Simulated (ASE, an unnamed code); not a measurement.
## Relaxing fluorite-type ScH2, an end member of the LuH2–ScH2 series (96 atoms)

Aim: bring fluorite-type ScH2, an end member of the LuH2–ScH2 series (96 atoms) to a nearby minimum of the energy and see what moves.

Program: the unnamed code. Level of theory: Kohn-Sham DFT, PBE, PAW (set soft_2), plane waves. Results are calculated unless marked as measured.

### 1. Starting point

The cell holds 96 atoms: 32 Sc and 64 H. Cell: a = 9.566 Å, b = 9.566 Å, c = 9.566 Å, α = 90.0°, β = 90.0°, γ = 90.0°. It derives from LuH2 (fluorite-type), repeated 2×2×2. Fluorite-type LuH2, 2 x 2 x 2 conventional cells, 32 of 32 Lu sites given to Sc at random (x = 1.000), lattice by Vegard's rule (a = 4.783 Å); not relaxed, displaced by a Gaussian of 0.02 Å.

### 2. Relaxation

The atoms are relaxed in the fixed cell, aiming at the force tolerance of the input.

Input file input.yaml:

```yaml
crystal:
  lattice:
    - [9.5664, 0.0, 0.0]
    - [0.0, 9.5664, 0.0]
    - [0.0, 0.0, 9.5664]
  atoms:
    - { symbol: Sc, position: [0.99823, 0.99807, 0.00131] }
    - { symbol: H, position: [0.1227, 0.1254, 0.12487] }
    - { symbol: H, position: [0.37341, 0.37564, 0.37387] }
    - { symbol: Sc, position: [0.99848, 0.25218, 0.24846] }
    - { symbol: H, position: [0.12523, 0.37845, 0.37295] }
    - { symbol: H, position: [0.37537, 0.12306, 0.12578] }
    - { symbol: Sc, position: [0.24603, 0.99931, 0.25031] }
    - { symbol: H, position: [0.37102, 0.12749, 0.3729] }
    - { symbol: H, position: [0.12473, 0.37665, 0.12778] }
    - { symbol: Sc, position: [0.24986, 0.25288, 0.99882] }
    - { symbol: H, position: [0.37785, 0.37483, 0.12379] }
    - { symbol: H, position: [0.12458, 0.12993, 0.37539] }
    - { symbol: Sc, position: [0.00201, 0.00069, 0.50002] }
    - { symbol: H, position: [0.12117, 0.12389, 0.62412] }
    - { symbol: H, position: [0.37562, 0.37845, 0.87799] }
    - { symbol: Sc, position: [0.9973, 0.24891, 0.74966] }
    - { symbol: H, position: [0.12742, 0.37786, 0.87609] }
    - { symbol: H, position: [0.37863, 0.1234, 0.6254] }
    - { symbol: Sc, position: [0.2533, 0.00089, 0.74668] }
    - { symbol: H, position: [0.3733, 0.12535, 0.87535] }
    - { symbol: H, position: [0.1254, 0.37926, 0.62355] }
    - { symbol: Sc, position: [0.2507, 0.25093, 0.49916] }
    - { symbol: H, position: [0.37685, 0.37357, 0.6218] }
    - { symbol: H, position: [0.12487, 0.12917, 0.87561] }
    - { symbol: Sc, position: [0.99914, 0.5013, 0.00058] }
    - { symbol: H, position: [0.12655, 0.62297, 0.12613] }
    - { symbol: H, position: [0.3732, 0.87239, 0.37728] }
    - { symbol: Sc, position: [0.0021, 0.7538, 0.25052] }
    - { symbol: H, position: [0.12284, 0.87317, 0.37578] }
    - { symbol: H, position: [0.37383, 0.62141, 0.12242] }
    - { symbol: Sc, position: [0.24914, 0.49941, 0.24862] }
    - { symbol: H, position: [0.37294, 0.62398, 0.37612] }
    - { symbol: H, position: [0.12449, 0.87357, 0.1221] }
    - { symbol: Sc, position: [0.2519, 0.75226, 0.00116] }
    - { symbol: H, position: [0.3772, 0.87752, 0.12415] }
    - { symbol: H, position: [0.12447, 0.62393, 0.3711] }
    - { symbol: Sc, position: [0.99684, 0.50115, 0.4994] }
    - { symbol: H, position: [0.12302, 0.62332, 0.62578] }
    - { symbol: H, position: [0.37508, 0.87189, 0.87138] }
    - { symbol: Sc, position: [0.99961, 0.74996, 0.74842] }
    - { symbol: H, position: [0.12211, 0.87636, 0.87438] }
    - { symbol: H, position: [0.37726, 0.62565, 0.62778] }
    - { symbol: Sc, position: [0.25256, 0.49869, 0.7514] }
    - { symbol: H, position: [0.3719, 0.62567, 0.87202] }
    - { symbol: H, position: [0.12358, 0.87679, 0.62766] }
    - { symbol: Sc, position: [0.24914, 0.74687, 0.49637] }
    - { symbol: H, position: [0.37177, 0.87466, 0.62212] }
    - { symbol: H, position: [0.12155, 0.62699, 0.87603] }
    - { symbol: Sc, position: [0.50373, 0.99946, 0.99627] }
    - { symbol: H, position: [0.62488, 0.12405, 0.1235] }
    - { symbol: H, position: [0.87375, 0.37706, 0.37209] }
    - { symbol: Sc, position: [0.49758, 0.24799, 0.25295] }
    - { symbol: H, position: [0.6268, 0.37283, 0.37252] }
    - { symbol: H, position: [0.87747, 0.12684, 0.12693] }
    - { symbol: Sc, position: [0.75001, 0.99973, 0.24855] }
    - { symbol: H, position: [0.87605, 0.12628, 0.3734] }
    - { symbol: H, position: [0.62178, 0.37367, 0.12721] }
    - { symbol: Sc, position: [0.74848, 0.25301, 0.99803] }
    - { symbol: H, position: [0.8752, 0.37436, 0.12722] }
    - { symbol: H, position: [0.62756, 0.12799, 0.37499] }
    - { symbol: Sc, position: [0.50145, 0.0013, 0.49779] }
    - { symbol: H, position: [0.62638, 0.12557, 0.62565] }
    - { symbol: H, position: [0.87783, 0.37731, 0.87441] }
    - { symbol: Sc, position: [0.50169, 0.2519, 0.74807] }
    - { symbol: H, position: [0.62654, 0.37378, 0.87092] }
    - { symbol: H, position: [0.87776, 0.12155, 0.62439] }
    - { symbol: Sc, position: [0.74972, 0.00093, 0.74928] }
    - { symbol: H, position: [0.8742, 0.12657, 0.87362] }
    - { symbol: H, position: [0.6292, 0.37416, 0.6273] }
    - { symbol: Sc, position: [0.74855, 0.25052, 0.50103] }
    - { symbol: H, position: [0.87694, 0.37353, 0.62014] }
    - { symbol: H, position: [0.62719, 0.12596, 0.87331] }
    - { symbol: Sc, position: [0.49953, 0.49847, 0.99817] }
    - { symbol: H, position: [0.62507, 0.62351, 0.12642] }
    - { symbol: H, position: [0.8751, 0.87917, 0.3754] }
    - { symbol: Sc, position: [0.49743, 0.75307, 0.24844] }
    - { symbol: H, position: [0.62089, 0.87027, 0.37342] }
    - { symbol: H, position: [0.87485, 0.62315, 0.12342] }
    [... 12 atom lines left out ...]
    - { symbol: Sc, position: [0.75242, 0.5009, 0.75001] }
    - { symbol: H, position: [0.87651, 0.6243, 0.8736] }
    - { symbol: H, position: [0.62494, 0.87128, 0.62244] }
    - { symbol: Sc, position: [0.74853, 0.74717, 0.50504] }
    - { symbol: H, position: [0.87295, 0.87516, 0.62413] }
    - { symbol: H, position: [0.62555, 0.62515, 0.87552] }
kpoints:
  mp_grid: { grid: [2, 2, 2] }
hamiltonian:
  xc: pbe
scf:
  occupations: { method: gaussian, width: 0.025 }
output:
  forces: true
relax:
  f_tol: 0.05
  max_steps: 42
```

The run is started by

```
> dft run input.yaml --threads 4 --pin off --max-ram 8192MiB --backend cpu --events-out ev --progress --plain --runs-dir out
```

Numbers of over 12 decimals in the logs are rounded to 6 here.

Log:

```text
Engine: dft, aarch64-unknown-linux-gnu
Pseudopotentials: kind: paw
Pseudopotential: Sc, paw, valence charge 11, recommended cutoff 420 eV (normal), Sc.paw
Pseudopotential: H, paw, valence charge 1, recommended cutoff 420 eV (normal), H.paw
Functional definition: PBE
  parameter kappa = 0.804
  parameter beta = 0.066725
  exchange = pbe_x(kappa = kappa, mu = beta*pi^2/3)
  correlation = pbe_c(beta = beta)
Crystal: 96 atoms, lattice volume = 875.479 Å³
Basis set: ecut = 420 eV, 17071 PW (Γ), exchange–correlation on 128×128×128 points (8 copies of the dense FFT grid, shifted against one another)
Bands: 304, of which v1, the nominal top of the filled ones, is band 208 counted from 1 (207 counted from 0)
Symmetry: 1 space group operations
Space group: P1 (ITA 1), of the structure as read, at distance tolerance 9.6e-5 Å
k-points: 8
Non-local potential: Sc, projectors of the file, l = 0: 3, l = 1: 2, l = 2: 3, l = 3: 1
Non-local potential: H, projectors of the file, l = 0: 2, l = 1: 1
PAW form: soft (Blöchl's): semilocal exchange-correlation on the pseudo side does not see the compensation charge
PAW one-centre angular grid: Sc, 590 points (default); XC on 64 Gauss nodes
PAW one-centre angular grid: H, 110 points (default); XC on 64 Gauss nodes
Initial density: superposition of atomic densities (neutral atoms: chi_scale 0, normalization atom), corrected by the library's trained network
Initial wavefunctions: pseudopotential atomic-orbital guess
Functional: x = pbe(κ = 0.804, μ = 0.219515), c = pbe(β = 0.066725)
SCF iter   1: F=—  HF=-69426.603835 eV  |F-HF|=—  |Δ(HF+E_count)|=         —  Δρ=1.11e-3  dr2=2.72e-2  ethr=1.77e-3  ⟨swp⟩=4.8  Hψ=8675  notcnv=0  defer=121
preconditioner: auto → Kerker (q_TF=auto, 2.410 Å⁻¹)  [metal: Δε(μ)=0.002 eV  Ē_g=6.383 eV  σ=0.025 eV  W_gap=0.05  n_scr=202 (ndim 8)  ℏωp=15.9 eV  f_vac=0.000  D(μ)=60.95/eV (n_scr^D=690)]
SCF iter   2: F=—  HF=-69426.599451 eV  |F-HF|=—  |Δ(HF+E_count)|=   4.38e-3  Δρ=6.07e-4  dr2=9.50e-3  ethr=6.55e-6  ⟨swp⟩=1.5  Hψ=2844  notcnv=0  defer=473
SCF iter   3: F=—  HF=-69426.600718 eV  |F-HF|=—  |Δ(HF+E_count)|=   1.27e-3  Δρ=1.34e-4  dr2=3.00e-4  ethr=2.28e-6  ⟨swp⟩=2.0  Hψ=2023  notcnv=0  defer=473
iter 4 did not close the SCF: its close was put off for the readings that it lacked (scf_convergence_deferred on its scf_iter line)
SCF iter   4: F=-69426.600660 eV  HF=-69426.600682 eV  |F-HF|=2.23e-5  |Δ(HF+E_count)|=   3.54e-5  Δρ=5.02e-5  dr2=4.83e-5  ethr=7.22e-8  ⟨swp⟩=2.0  Hψ=2187  notcnv=0  defer=473
iter 5 did not close the SCF: its close was put off for the readings that it lacked (scf_convergence_deferred on its scf_iter line)
SCF iter   5: F=-69426.600676 eV  HF=-69426.600677 eV  |F-HF|=1.32e-6  |Δ(HF+E_count)|=   5.28e-6  Δρ=1.15e-5  dr2=2.53e-6  ethr=1.16e-8  ⟨swp⟩=2.0  Hψ=2330  notcnv=0  defer=473
SCF iter   6: F=-69426.600677 eV  HF=-69426.600677 eV  |F-HF|=7.35e-8  |Δ(HF+E_count)|=   1.76e-7  Δρ=2.73e-6  dr2=1.32e-7  ethr=6.09e-10  ⟨swp⟩=1.0  Hψ=4790  notcnv=0
SCF 1 converged in 6 iterations: F = -69426.600677 eV  dr2 = 1.32e-7
  greatest PAW one-centre occupation: 0.998 electrons in one spin orbital (limit 2), on the Sc atom at site 3 (counted from 0), in its partial waves of l = 0
relax step   1: F+E_penalty+E_count = -69426.60067658 eV  Δ(F+E_penalty+E_count) = +0.000e0 eV  max|allowed force component| = 6.202e-1 eV/Å  Δτ_max = 0.0000 Å  (6 SCF iters, dr2 threshold 6.25e-5 eV, accepted)
[...]
relax step   2: F+E_penalty+E_count = -69425.81519679 eV  Δ(F+E_penalty+E_count) = +7.855e-1 eV  max|allowed force component| = 9.005e-1 eV/Å  Δτ_max = 0.1791 Å  (6 SCF iters, dr2 threshold 2.40e-5 eV, rejected (line search))
[...]
relax step   3: F+E_penalty+E_count = -69426.91950563 eV  Δ(F+E_penalty+E_count) = -3.188e-1 eV  max|allowed force component| = 1.132e-2 eV/Å  Δτ_max = 0.0610 Å  (8 SCF iters, accepted)
SCF converged after 8 iterations
Free energy (F): -69426.919506 eV
Harris-Foulkes:  -69426.919506 eV  (|F-HF|=6.18e-8)
Internal energy: -69426.885903 eV  (E = F + TS)
E sigma→0 (E₀):  -69426.902704 eV
Entropy (-TS):   -0.033602 eV (-0.350 meV/atom)
Fermi energy:    9.067028 eV
--- Per-component energies (eV) ---
  E_band       = -5416.537364
  E_kinetic    = 9306.974591
  E_local      = -27052.044188  (includes V_loc(G=0)·N_el)
  E_nonlocal   = 2688.532536
  E_hartree    = 9166.662037
  E_xc         = -3973.690201
  E_vxc        = -4957.992737  (∫ρ·V_xc dr)
  E_paw        = -30595.240727  (= ΣΔE_a)
  E_vpaw       = -3735.264265  (= ΣTr[D̂ρ^β])
  E_aug_tail   = -0.082565  (compensation charges beyond the density's cutoff)
  E_ewald      = -28967.997385
  E_smearing   = -0.033602  (= −TS)
  E_closure    = -0.000000  (closes the sum)
  Σ components = -69426.919506   (vs F -69426.919506, Δ=0.00e0)
--- Forces (eV/Å), atoms counted from 1 ---
  atom   1  Sc     0.00598309     0.00288840     0.00541458
  atom   2  H      0.00188329     0.00100680     0.00014983
  atom   3  H      0.00000341    -0.00357966     0.00084012
  atom   4  Sc    -0.00052270    -0.00554894    -0.00059836
  atom   5  H     -0.00059781    -0.00336011     0.00412354
  atom   6  H     -0.00133523     0.00077544    -0.00111587
  atom   7  Sc     0.00379649    -0.00183449    -0.00522841
  atom   8  H      0.00347775    -0.00004435     0.00281990
  atom   9  H     -0.00032278    -0.00171079    -0.00483595
  atom  10  Sc    -0.00199917    -0.00407371     0.00379524
  atom  11  H     -0.00252780    -0.00066448     0.00035865
  atom  12  H     -0.00159300    -0.00626049    -0.00003798
  atom  13  Sc     0.00041128    -0.00249630    -0.00783298
  atom  14  H      0.00308746     0.00273213     0.00265311
[...]
atom  95  H      0.00161682     0.00097797     0.00206612
  atom  96  H      0.00179646     0.00080753    -0.00004571
  max |Σ_I F_I| component: 8.76e-6 eV/Å
--- Relaxed structure (3 steps of the walk, 2 accepted, 0 SCFs on fresh bases) ---
  F+E_penalty+E_count = -69426.91950563 eV   max|allowed force component| = 1.132e-2 eV/Å
  atoms:
    - { symbol: Sc, position: [0.999716, 1.000332, -0.000566656] }
    - { symbol: H, position: [0.124776, 0.125323, 0.124473] }
    - { symbol: H, position: [0.374920, 0.375449, 0.374507] }
    - { symbol: Sc, position: [0.999926, 0.250372, 0.249631] }
[...]
- { symbol: H, position: [0.624827, 0.625287, 0.874471] }
```

Wall time 1.8 min (4 threads of Arm Neoverse V2, shared host); peak memory 5.7 GiB; 6.7 min of CPU time.

Relaxation path:

```
step  energy less that of the first step (eV)  largest force component (eV/Å)
   1                                   0.0000                          0.6202
   2                                   0.7855                          0.9005
   3                                  -0.3188                          0.0113
```

Relaxation step 2 was tried and not accepted.

The atoms that moved most (Å):

```
atom      dx      dy      dz  length
Sc94   0.011   0.029  -0.052   0.061
 H77   0.037   0.046   0.010   0.060
Sc82   0.048  -0.008  -0.031   0.058
 H69  -0.040   0.011  -0.026   0.049
 H71  -0.019   0.016   0.041   0.049
Sc49  -0.035   0.008   0.030   0.047
 H66  -0.027   0.036   0.001   0.045
 H87  -0.029   0.009   0.033   0.045
```

The relaxation changed the energy by -3.32 meV/atom, and atoms moved by 0.033 Å r.m.s., 0.061 Å at most.

### 3. Distances and neighbours after relaxation

Density 2.85 g/cm³, 9.120 Å³ an atom.

g(r), total and by pair (bins of 0.2 Å):

```
r (Å)  total   H-H   H-Sc  Sc-Sc
 2.00   4.50  0.00  10.10   0.00
 2.20   0.00  0.00   0.00   0.00
 2.40   2.58  5.80   0.00   0.00
 2.60   0.00  0.00   0.00   0.00
 2.80   0.00  0.00   0.00   0.00
 3.00   0.00  0.00   0.00   0.00
 3.20   0.00  0.00   0.00   0.00
 3.40   3.83  5.75   0.00  11.45
 3.60   0.00  0.00   0.00   0.00
 3.80   0.00  0.00   0.00   0.00
 4.00   3.67  0.00   8.25   0.00
 4.20   1.14  2.56   0.00   0.00
 4.40   0.00  0.00   0.00   0.00
 4.60   0.00  0.00   0.00   0.00
 4.80   0.95  1.43   0.00   2.87
 5.00   0.00  0.00   0.00   0.00
 5.20   2.12  0.00   4.79   0.00
 5.40   2.04  4.61   0.00   0.00
 5.60   0.00  0.00   0.00   0.00
 5.80   2.52  3.79   0.00   7.55
 6.00   0.00  0.00   0.00   0.00
 6.20   2.00  0.00   4.50   0.00
 6.40   0.00  0.00   0.00   0.00
 6.60   0.00  0.00   0.00   0.00
 6.80   0.95  1.43   0.00   2.85
 7.00   2.32  0.00   5.20   0.00
 7.20   1.41  3.17   0.00   0.00
 7.40   0.00  0.00   0.00   0.00
```

Bonds by pair of elements; cutoffs follow the first minimum of g(r), held within bounds set by covalent radii, and pairs that aren't listed don't count as bonded (cutoffs were set anew for this text, so counts can differ from the run's own analysis):

```csv
pair A-B,cutoff (Å),bonds,mean length (Å),spread (Å),shortest (Å),B about A,A about B
H-Sc,2.48,256,2.07,0.001,2.07,4,8
```

How many atoms have how many bonded neighbours:

```csv
element,mean,4,8
H,4,64,0
Sc,8,0,32
```

Bond angles, per cent of each kind in bins of 5°:

```
angle (°)  H-Sc-H  Sc-H-Sc
    70–75    42.9      0.0
    75–80     0.0      0.0
    80–85     0.0      0.0
    85–90     0.0      0.0
    90–95     0.0      0.0
   95–100     0.0      0.0
  100–105     0.0      0.0
  105–110    42.9    100.0
  110–115     0.0      0.0
  115–120     0.0      0.0
  120–125     0.0      0.0
  125–130     0.0      0.0
  130–135     0.0      0.0
  135–140     0.0      0.0
  140–145     0.0      0.0
  145–150     0.0      0.0
  150–155     0.0      0.0
  155–160     0.0      0.0
  160–165     0.0      0.0
  165–170     0.0      0.0
  170–175     0.0      0.0
  175–180    14.3      0.0
```

Bond angles (no mean is given where the spread exceeds 20°):

```
  angle  count  mean (°)  spread (°)
 H-Sc-H    896         -           -
Sc-H-Sc    384       110         0.1
```

By these cutoffs all H atoms have 4 and all Sc atoms have 8 bonded neighbours.

(Continued in part 2 of 2.)

[Logs are printed without paths, hosts, clocks, repeated set-up lines and the standing remarks that a program may print on its own settings, such as how far it seeks lower states.]

[Hosts, paths, dates, database ids (printed as entryN), source tags and the programs' standing remarks are cut or masked in the printed files.]
